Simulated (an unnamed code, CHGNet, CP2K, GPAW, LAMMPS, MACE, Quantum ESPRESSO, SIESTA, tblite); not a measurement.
# GPAW on glassy 85GeO2-15Li2O (mol %) (78 atoms): settings against a plane-wave reference

Wanted: GPAW inputs and outputs for glassy 85GeO2-15Li2O (mol %) (78 atoms), checked against a plane-wave reference.

Program: GPAW 26.7.0. Level of theory: the method is named at each step. Results are calculated unless marked as measured.

## Step 1: The structure

The cell holds 78 atoms: 22 Ge, 8 Li and 48 O. Cell: a = 10.316 Å, b = 10.316 Å, c = 10.316 Å, α = 90.0°, β = 90.0°, γ = 90.0°. 78 atoms (22 Ge, 8 Li, 48 O) placed at random at 3.6 g/cm³, melted at 4000 K for 10 ps at fixed volume with the Morse and Coulomb pair potential with partial charges (Pedone, Malavasi, Menziani, Cormack and Segre, J. Phys. Chem. B 110, 11780 (2006)). Quenched from 4000 K to 300 K at 10 K/ps and fixed volume, held 10 ps at zero pressure.

The yardstick, on the same geometry:

| Quantity | Value |
| --- | --- |
| method | Kohn-Sham DFT, PBE, SSSP efficiency 1.3.0 pseudopotentials, plane waves (Quantum ESPRESSO 7.5); sssp-pbe-1.3.0-efficiency, cutoffs 60/480 Ry, Γ point |
| r.m.s. force component | 1.172 eV/Å |
| longest force | 4.79 eV/Å |
| pressure | 6.418 GPa |
| gap (highest filled to lowest empty level) | 1.029 eV |
| time | 2.1 min on 4 MPI ranks of Arm Neoverse V2, shared host |
| CPU time | 8.5 min |

## Step 2: PBE, LCAO dzp, h 0.18 Å

Method: Kohn-Sham DFT, PBE, PAW, atomic orbitals (dzp).

Contents of run.py:

```python
import numpy as np
from ase.io import read
from gpaw import GPAW, FermiDirac

atoms = read("structure.xyz")
atoms.calc = GPAW(
    mode="lcao",
    basis="dzp",
    h=0.18,
    xc="PBE",
    kpts={"size": (1, 1, 1), "gamma": True},
    occupations=FermiDirac(0.05),
    maxiter=200,
    symmetry={"point_group": False},
    txt="gpaw.txt",
)
energy = atoms.get_potential_energy(force_consistent=True)
forces = atoms.get_forces()
print(f"energy {energy:.6f} eV")
print("forces (eV/A)")
for i, (a, f) in enumerate(zip(atoms, forces)):
    print(f"{i:4d} {a.symbol:2s} {f[0]:10.5f} {f[1]:10.5f} {f[2]:10.5f}")
print(f"Fermi level {atoms.calc.get_fermi_level():.4f} eV")
for k in range(len(atoms.calc.get_ibz_k_points())):
    for s in range(atoms.calc.get_number_of_spins()):
        e = atoms.calc.get_eigenvalues(kpt=k, spin=s)
        n = np.searchsorted(e, atoms.calc.get_fermi_level())
        print(f"k {k} spin {s} levels about the Fermi level:", np.round(e[max(n - 6, 0):n], 4).tolist(), "|", np.round(e[n:n + 6], 4).tolist())
```

Contents of structure.xyz:

```xyz
78
Lattice="10.31597 0.00000 0.00000 0.00000 10.31597 0.00000 0.00000 0.00000 10.31597" Properties=species:S:1:pos:R:3 pbc="T T T"
Ge 6.11985 7.14701 4.75515
Ge 9.15934 5.67275 4.16105
Ge 5.67007 7.94588 8.03067
Ge 2.05473 6.58066 4.61320
Ge 2.02637 1.77517 3.56664
Ge 0.33578 6.32678 9.59674
Ge 5.91611 10.29513 5.08505
Ge 2.46830 5.14808 1.57731
Ge 4.92619 3.07168 4.40347
Ge 2.65719 9.71909 5.82574
Ge 9.10776 0.00279 5.64737
Ge 9.95295 3.14524 6.45708
Ge 5.99337 0.93040 9.21474
Ge 2.45448 9.57962 1.53708
Ge 5.55257 5.28467 2.08290
Ge 9.22433 1.94435 9.37381
Ge 9.39940 2.84009 2.31263
Ge 9.57343 8.73907 2.65079
Ge 7.41615 5.58806 9.59530
Ge 0.94113 9.59251 8.75774
Ge 5.33418 3.81959 7.62649
Ge 2.25383 4.72482 7.16506
Li 3.57386 9.29820 8.91939
Li 8.51274 8.46601 9.85206
Li 3.56190 2.02688 0.97775
Li 6.07394 1.98675 2.12602
Li 3.69745 7.09223 0.19074
Li 9.65472 7.47836 6.11036
Li 5.53049 8.91320 2.14748
Li 7.38170 0.46597 1.19480
O 4.12257 5.48799 1.16962
O 5.47613 6.21279 3.54921
O 9.14614 4.42411 2.91839
O 1.30095 3.45523 6.65019
O 6.01927 8.87122 4.06810
O 5.64500 1.44712 4.26669
O 2.50946 8.15931 4.97106
O 3.83630 8.53028 1.60052
O 2.69783 0.79123 2.29355
O 9.56352 2.80708 0.55170
O 2.16604 9.69185 7.43843
O 1.11928 5.58238 8.20182
O 5.72165 7.54324 6.36660
O 6.57365 4.59453 8.47519
O 6.72220 5.46726 0.84147
O 5.48510 3.72489 2.94026
O 5.46798 2.17007 8.09659
O 2.36917 3.48061 1.45259
O 4.39285 10.11017 5.90094
O 8.51841 9.15429 1.29383
O 5.66285 9.64378 8.56989
O 9.66844 1.59021 5.86143
O 4.26390 7.40357 8.74825
O 2.39496 5.77375 3.19135
O 0.98920 8.94663 2.24506
O 10.21652 0.53674 9.13881
[... 18 atom lines left out ...]
O 3.69662 4.19932 7.90317
O 2.73889 5.74331 5.92044
O 0.24201 8.03284 9.23568
O 7.70737 1.23606 9.47811
```

Run with:

```console
$ OMP_NUM_THREADS=1 python run.py > output.txt
```

The program printed:

```text
energy -429.788793 eV
forces (eV/A)
   0 Ge    3.51436    3.34378    1.15260
   1 Ge    0.71709   -0.16152    0.30870
   2 Ge    0.41443   -0.06461    0.36746
   3 Ge   -1.23296    0.24732   -0.20262
   4 Ge   -0.03098    0.08059    0.16061
   5 Ge    4.92130   -0.08575   -1.76558
   6 Ge   -1.50589   -1.11953    0.33275
   7 Ge   -0.74516   -2.77434    2.26971
   8 Ge   -0.95992   -2.12053    1.94428
   9 Ge    2.17413   -1.95846   -2.60785
  10 Ge   -0.00489   -0.69351   -0.44167
  11 Ge   -0.85843    0.49237    0.53051
  12 Ge    0.33822    0.93954   -1.26522
  13 Ge   -0.79107   -2.55655    1.32526
  14 Ge    0.05831   -0.81335    1.28907
  15 Ge    2.76189    1.51577    1.57825
  16 Ge    0.41664    1.11112   -1.07648
  17 Ge    0.07822   -1.12400   -2.64462
  18 Ge   -1.54904    2.77204   -1.91148
  19 Ge    0.29864   -1.22907   -1.26005
  20 Ge   -0.75365   -1.28834   -1.88809
  21 Ge   -0.87931    1.81565    1.54185
  22 Li    0.45512   -0.19488   -0.08088
  23 Li    0.11405    0.17606   -0.02836
[...]
70 O    -2.08574    2.47091   -1.26110
  71 O     0.70965    0.40668    2.84015
  72 O    -0.53246   -0.54445   -1.70315
  73 O    -0.92325    1.33207    0.64890
  74 O    -0.06571   -0.17137    2.75632
  75 O     3.57727    0.12208    0.12262
  76 O    -1.53549    0.49276   -0.05268
  77 O    -2.83563   -2.30866    0.92967
Fermi level 3.2134 eV
k 0 spin 0 levels about the Fermi level: [2.1365, 2.258, 2.3995, 2.5429, 2.667, 2.8021] | [3.6212, 5.0935, 5.3891, 5.7826, 5.8988, 6.4022]
```

gpaw.txt:

```text
Input parameters:
  mode=LCAO(),
  basis={'default': 'dzp'},
  h=0.18,
  kpts=MonkhorstPack(size=(1, 1, 1), gamma=True),
  maxiter=200,
  occupations=Occupations(name='fermi-dirac', width=0.05, fixmagmom=False),
  symmetry=Symmetry(point_group=False),
  xc=XC(name='PBE')
Unit cell  # Å
| periodic |         x |         y |         z |   lengths |    angles |
|----------|-----------|-----------|-----------|-----------|-----------|
|      yes | 10.315970 |  0.000000 |  0.000000 | 10.315970 | 90.000000 |
|      yes |  0.000000 | 10.315970 |  0.000000 | 10.315970 | 90.000000 |
|      yes |  0.000000 |  0.000000 | 10.315970 | 10.315970 | 90.000000 |
Number of symmetries: 1
Symmetry operations  # r_c * U_cc + t_c -> r_c
|   | kind |            matrix            |
|---|------|------------------------------|
| 0 |  E   |  1, 0, 0,  0, 1, 0,  0, 0, 1 |
BZ-sampling:
  Number of BZ points: 1
  Number of IBZ points: 1
  Monkhorst-Pack size: [1, 1, 1]
  Monkhorst-Pack shift: [0, 0, 0]
[... lines left out ...]
eigensolver:
density mixing:
  MSR1-Mixer
occupation numbers:
  Fermi-Dirac:
    width: 0.0500  # eV
FastPoissonSolver using
    Stencil: 6*3+1=19 point O(h^6) finite-difference Laplacian
xc functional:
  name: PBE with 2 nearest neighbor stencil
interpolation: tri-quintic # 5. degree polynomial
convergence criteria:
- Maximum [total energy] change in last 3 cyles: 0.0005 eV / valence electron
- Maximum integral of absolute [dens]ity change: 0.0001 electrons / valence electron
- Maximum integral of absolute [eigenst]ate change: 4e-08 eV^2 / valence electron
maximum number of iterations: 200
SCF iterations
|iter     |      energy | eigst |  dens |
|---------|-------------|-------|-------|
|iter:   1| -493.036747 |      c|       |
|iter:   2| -477.749272 |      c| -0.73 |
|iter:   3| -430.612024 |      c| -0.78 |
|iter:   4| -429.957711 |      c| -1.40 |
|iter:   5| -429.880007 |      c| -1.70 |
|iter:   6| -429.790818c|      c| -2.18 |
|iter:   7| -429.789141c|      c| -2.79 |
|iter:   8| -429.788541c|      c| -3.23 |
|iter:   9| -429.788526c|      c| -3.68 |
|iter:  10| -429.788526c|      c| -4.13c|
Converged in 10 steps
Energy contributions relative to reference atoms: (reference = -1355731.245772)
Energy contributions:
  Kinetic:        1431.098918
  Coulomb:       -1258.578970
  Zero:             15.796229
  External:          0.000000
  Xc:             -618.104436
  Entropy:          -0.000534
  Spinorbit:         0.000000
  ----------------------------
  Free energy:    -429.788793
  Extrapolated:   -429.788526
dipole moment: (20.755704, 10.986091, 34.619717)  # |e|*Ang
Fermi level: 3.213
Eigenvalues  # (at kpt = [0.000, 0.000, 0.000])
| band index |      eig [eV] | occ [0-2] |
|------------|---------------|-----------|
|          0 |       -18.688 |     2.000 |
|        ... |               |           |
|        184 |         2.068 |     2.000 |
|        185 |         2.100 |     2.000 |
[...]
|        199 |         6.721 |     0.000 |
|        ... |               |           |
|        234 |        10.530 |     0.000 |
Gap: 0.819 eV
Transition (v -> c):
  (s=0, k=0, n=191, [0.00, 0.00, 0.00]) -> (s=0, k=0, n=192, [0.00, 0.00, 0.00])
No difference between direct/indirect transitions
```

Banners, paths, timers and routine set-up lines are dropped from the logs unmarked, and long logs keep their key lines alone; longer cuts are marked.

Against the reference:

| Item | Value |
| --- | --- |
| r.m.s. force component | 1.575 eV/Å |
| r.m.s. difference of force components | 470.9 meV/Å |
| longest difference of force vectors | 2021 meV/Å |
| force difference over r.m.s. force | 40.18 % |
| slope of forces against the reference's | 1.322 |
| correlation of force components | 0.9839 |
| gap (highest filled to lowest empty level) | 0.8191 eV |
| gap difference | -0.2102 eV |

This run lies far from the reference in forces at the same functional. Basis and potentials both differ; the latter hold 384 valence electrons against the reference's 620.

Length of the force difference by element (eV/Å):

| element | atoms | mean | most |
| --- | --- | --- | --- |
| Ge | 22 | 0.53 | 1.0 |
| Li | 8 | 0.14 | 0.26 |
| O | 48 | 0.89 | 2.0 |

Levels nearest the highest filled one (eV from it): -0.67, -0.54, -0.40, -0.26, -0.14, 0.00, 0.82, 2.29, 2.59, 2.98, 3.10, 3.60.

Local excerpt of 11 atoms (numbers count through the whole input) about Li29, one of the 8 Li atoms; x, y, z are measured from there.

| atom | x | y | z | distance (Å) | bonds | Fx | Fy | Fz (eV/Å) |
| --- | --- | --- | --- | --- | --- | --- | --- | --- |
| Li29 | 0.00 | 0.00 | 0.00 | 0.00 | 2 | -0.05 | -0.15 | 0.32 |
| O38 | -1.69 | -0.38 | -0.55 | 1.82 | 3 | 0.78 | -0.70 | -0.37 |
| O35 | 0.49 | -0.04 | 1.92 | 1.98 | 3 | 0.05 | -1.76 | -2.56 |
| Li30 | 1.85 | 1.87 | -0.95 | 2.80 | 4 | 1.80 | -0.04 | 0.09 |
| O32 | -0.05 | -2.70 | 1.40 | 3.04 | 2 | -2.54 | -1.09 | -2.17 |
| O63 | -0.21 | 2.59 | -1.69 | 3.10 | 4 | -0.62 | -0.20 | 2.70 |
| O50 | 2.99 | 0.24 | -0.85 | 3.12 | 3 | -1.18 | 0.47 | -0.71 |
| Ge1 | 0.59 | -1.77 | 2.61 | 3.20 | 4 | 3.51 | 3.34 | 1.15 |
| Ge14 | -3.08 | 0.67 | -0.61 | 3.21 | 4 | -0.79 | -2.56 | 1.33 |
| Li27 | -1.83 | -1.82 | -1.96 | 3.24 | 3 | 0.27 | 0.67 | -0.16 |
| Ge7 | 0.39 | 1.38 | 2.94 | 3.27 | 4 | -1.51 | -1.12 | 0.33 |

Atoms are counted from 1 here, from 0 in the log.

Forces lie 40 % from the reference's.

## Step 3: PBE, LCAO sz(dzp), h 0.18 Å

Method: Kohn-Sham DFT, PBE, PAW, atomic orbitals (sz(dzp)).

Changes to run.py since step 2:

```diff
@@ -7,3 +7,3 @@
     mode="lcao",
-    basis="dzp",
+    basis="sz(dzp)",
     h=0.18,
```

structure.xyz is that of step 2.

The program printed:

```text
energy -356.757301 eV
forces (eV/A)
   0 Ge    2.95978    2.94063    1.53640
   1 Ge    0.51930   -0.84001    0.26703
   2 Ge    0.37219   -0.09601   -0.46488
   3 Ge   -0.64350    0.23968   -0.58432
   4 Ge   -0.69105    0.13998    0.20403
   5 Ge    4.53854   -0.43745   -1.38498
   6 Ge   -1.68279   -0.68697    0.94035
   7 Ge   -1.40758   -2.29080    2.58374
   8 Ge   -0.65367   -1.59379    2.29042
   9 Ge    1.96329   -2.06214   -2.46468
  10 Ge    0.19618    0.21372   -0.68910
  11 Ge   -1.05291    0.17507    0.06191
[...]
73 O    -0.69257    1.18090    0.52605
  74 O    -0.08516   -0.07855    2.45714
  75 O     2.99021    0.02185    0.10146
  76 O    -1.70475    0.43197    0.05432
  77 O    -2.49278   -2.14772    1.17686
Fermi level 4.1542 eV
k 0 spin 0 levels about the Fermi level: [3.5124, 3.6103, 3.6283, 3.8235, 3.9637, 4.0203] | [4.2715, 5.8617, 6.2437, 6.6592, 6.7139, 7.2601]
```

gpaw.txt:

```text
Input parameters:
  mode=LCAO(),
  basis={'default': 'sz(dzp)'},
  h=0.18,
  kpts=MonkhorstPack(size=(1, 1, 1), gamma=True),
  maxiter=200,
  occupations=Occupations(name='fermi-dirac', width=0.05, fixmagmom=False),
  symmetry=Symmetry(point_group=False),
  xc=XC(name='PBE')
[... lines left out ...]
  Fermi-Dirac:
[... lines left out ...]
convergence criteria:
- Maximum [total energy] change in last 3 cyles: 0.0005 eV / valence electron
[... lines left out ...]
Converged in 26 steps
[... lines left out ...]
  Free energy:    -356.757301
[... lines left out ...]
Fermi level: 4.154
[... lines left out ...]
|          0 |       -17.992 |     2.000 |
|        ... |               |           |
|        184 |         3.357 |     2.000 |
|        185 |         3.434 |     2.000 |
[...]
|        199 |         7.524 |     0.000 |
|        ... |               |           |
|        234 |        12.230 |     0.000 |
Gap: 0.251 eV
Transition (v -> c):
  (s=0, k=0, n=191, [0.00, 0.00, 0.00]) -> (s=0, k=0, n=192, [0.00, 0.00, 0.00])
No difference between direct/indirect transitions
```

Numbers from this run, and their distance from the reference:

```yaml
r_m_s_force_component: 1.585 eV/Å
r_m_s_difference_of_force_components: 572 meV/Å
longest_difference_of_force_vectors: 2542 meV/Å
force_difference_over_r_m_s_force: 48.8 %
slope_of_forces_against_the_reference_s: 1.295
correlation_of_force_components: 0.9578
spacing_of_highest_filled_and_lowest_empty_level: 0.2512 eV
gap_difference: -0.7781 eV
```

This is a coarse setting, run to see what it loses.

Against the first run (40 %), the force difference from the reference is 49 % (26 SCF steps against 10), with 288 basis functions against 950: the smaller basis costs accuracy.

## Step 4: PBE, LCAO dzp, h 0.22 Å

Method: Kohn-Sham DFT, PBE, PAW, atomic orbitals (dzp).

Changes to run.py since step 3:

```diff
@@ -7,4 +7,4 @@
     mode="lcao",
-    basis="sz(dzp)",
-    h=0.18,
+    basis="dzp",
+    h=0.22,
     xc="PBE",
```

structure.xyz is that of step 3.

The program printed:

```text
energy -420.912148 eV
forces (eV/A)
   0 Ge    3.51926    3.34874    1.14936
   1 Ge    0.70710   -0.16132    0.32659
   2 Ge    0.41367   -0.05302    0.38225
   3 Ge   -1.21647    0.23865   -0.19429
   4 Ge   -0.01947    0.08887    0.16317
   5 Ge    4.92260   -0.08530   -1.75334
   6 Ge   -1.49329   -1.13037    0.32103
   7 Ge   -0.74932   -2.76768    2.27098
   8 Ge   -0.97520   -2.11754    1.93805
   9 Ge    2.18645   -1.94902   -2.60342
  10 Ge    0.01896   -0.69190   -0.43776
  11 Ge   -0.85489    0.48934    0.53242
[...]
73 O    -0.94978    1.55615    0.52526
  74 O     0.09129   -0.25932    2.51879
  75 O     3.30760   -0.06763    0.08869
  76 O    -1.37264    0.59288   -0.01784
  77 O    -2.93018   -2.52785    1.04883
Fermi level 3.2155 eV
k 0 spin 0 levels about the Fermi level: [2.1392, 2.2622, 2.4014, 2.5465, 2.6689, 2.8052] | [3.6224, 5.0966, 5.3922, 5.7869, 5.9028, 6.405]
```

gpaw.txt:

```text
Input parameters:
  mode=LCAO(),
  basis={'default': 'dzp'},
  h=0.22,
  kpts=MonkhorstPack(size=(1, 1, 1), gamma=True),
  maxiter=200,
  occupations=Occupations(name='fermi-dirac', width=0.05, fixmagmom=False),
  symmetry=Symmetry(point_group=False),
  xc=XC(name='PBE')
[... lines left out ...]
  Fermi-Dirac:
[... lines left out ...]
convergence criteria:
- Maximum [total energy] change in last 3 cyles: 0.0005 eV / valence electron
[... lines left out ...]
Converged in 10 steps
[... lines left out ...]
  Free energy:    -420.912148
[... lines left out ...]
Fermi level: 3.216
[... lines left out ...]
|          0 |       -18.697 |     2.000 |
|        ... |               |           |
|        184 |         2.070 |     2.000 |
|        185 |         2.102 |     2.000 |
[...]
|        199 |         6.725 |     0.000 |
|        ... |               |           |
|        234 |        10.534 |     0.000 |
Gap: 0.817 eV
Transition (v -> c):
  (s=0, k=0, n=191, [0.00, 0.00, 0.00]) -> (s=0, k=0, n=192, [0.00, 0.00, 0.00])
No difference between direct/indirect transitions
```

Against the reference:

```yaml
r_m_s_force_component: 1.581 eV/Å
r_m_s_difference_of_force_components: 485.4 meV/Å
longest_difference_of_force_vectors: 2332 meV/Å
force_difference_over_r_m_s_force: 41.42 %
slope_of_forces_against_the_reference_s: 1.325
correlation_of_force_components: 0.9817
spacing_of_highest_filled_and_lowest_empty_level: 0.8172 eV
gap_difference: -0.2121 eV
energy_less_the_same_level_run_s: 113.8 meV/atom
r_m_s_force_difference_from_the_same_level_run: 105.2 meV/Å
```

This is a coarse setting, run to see what it loses.

Against the first run (40 %), the force difference from the reference is 41 %: the change moves forces by 105 meV/Å r.m.s., so most of the difference comes from elsewhere.

The forces add up to 0.73 eV/Å instead of zero, usually a sign of too coarse a grid.

(Continued in part 2 of 2.)

[Also dropped from logs without a mark: logging warnings of Python, and SIESTA's first energy breakdown and zero terms.]

[Logs are printed without paths, hosts, clocks, repeated set-up lines and the standing remarks that a program may print on its own settings, such as how far it seeks lower states.]

[Hosts, paths, dates, database ids (printed as entryN), source tags and the programs' standing remarks are cut or masked in the printed files.]
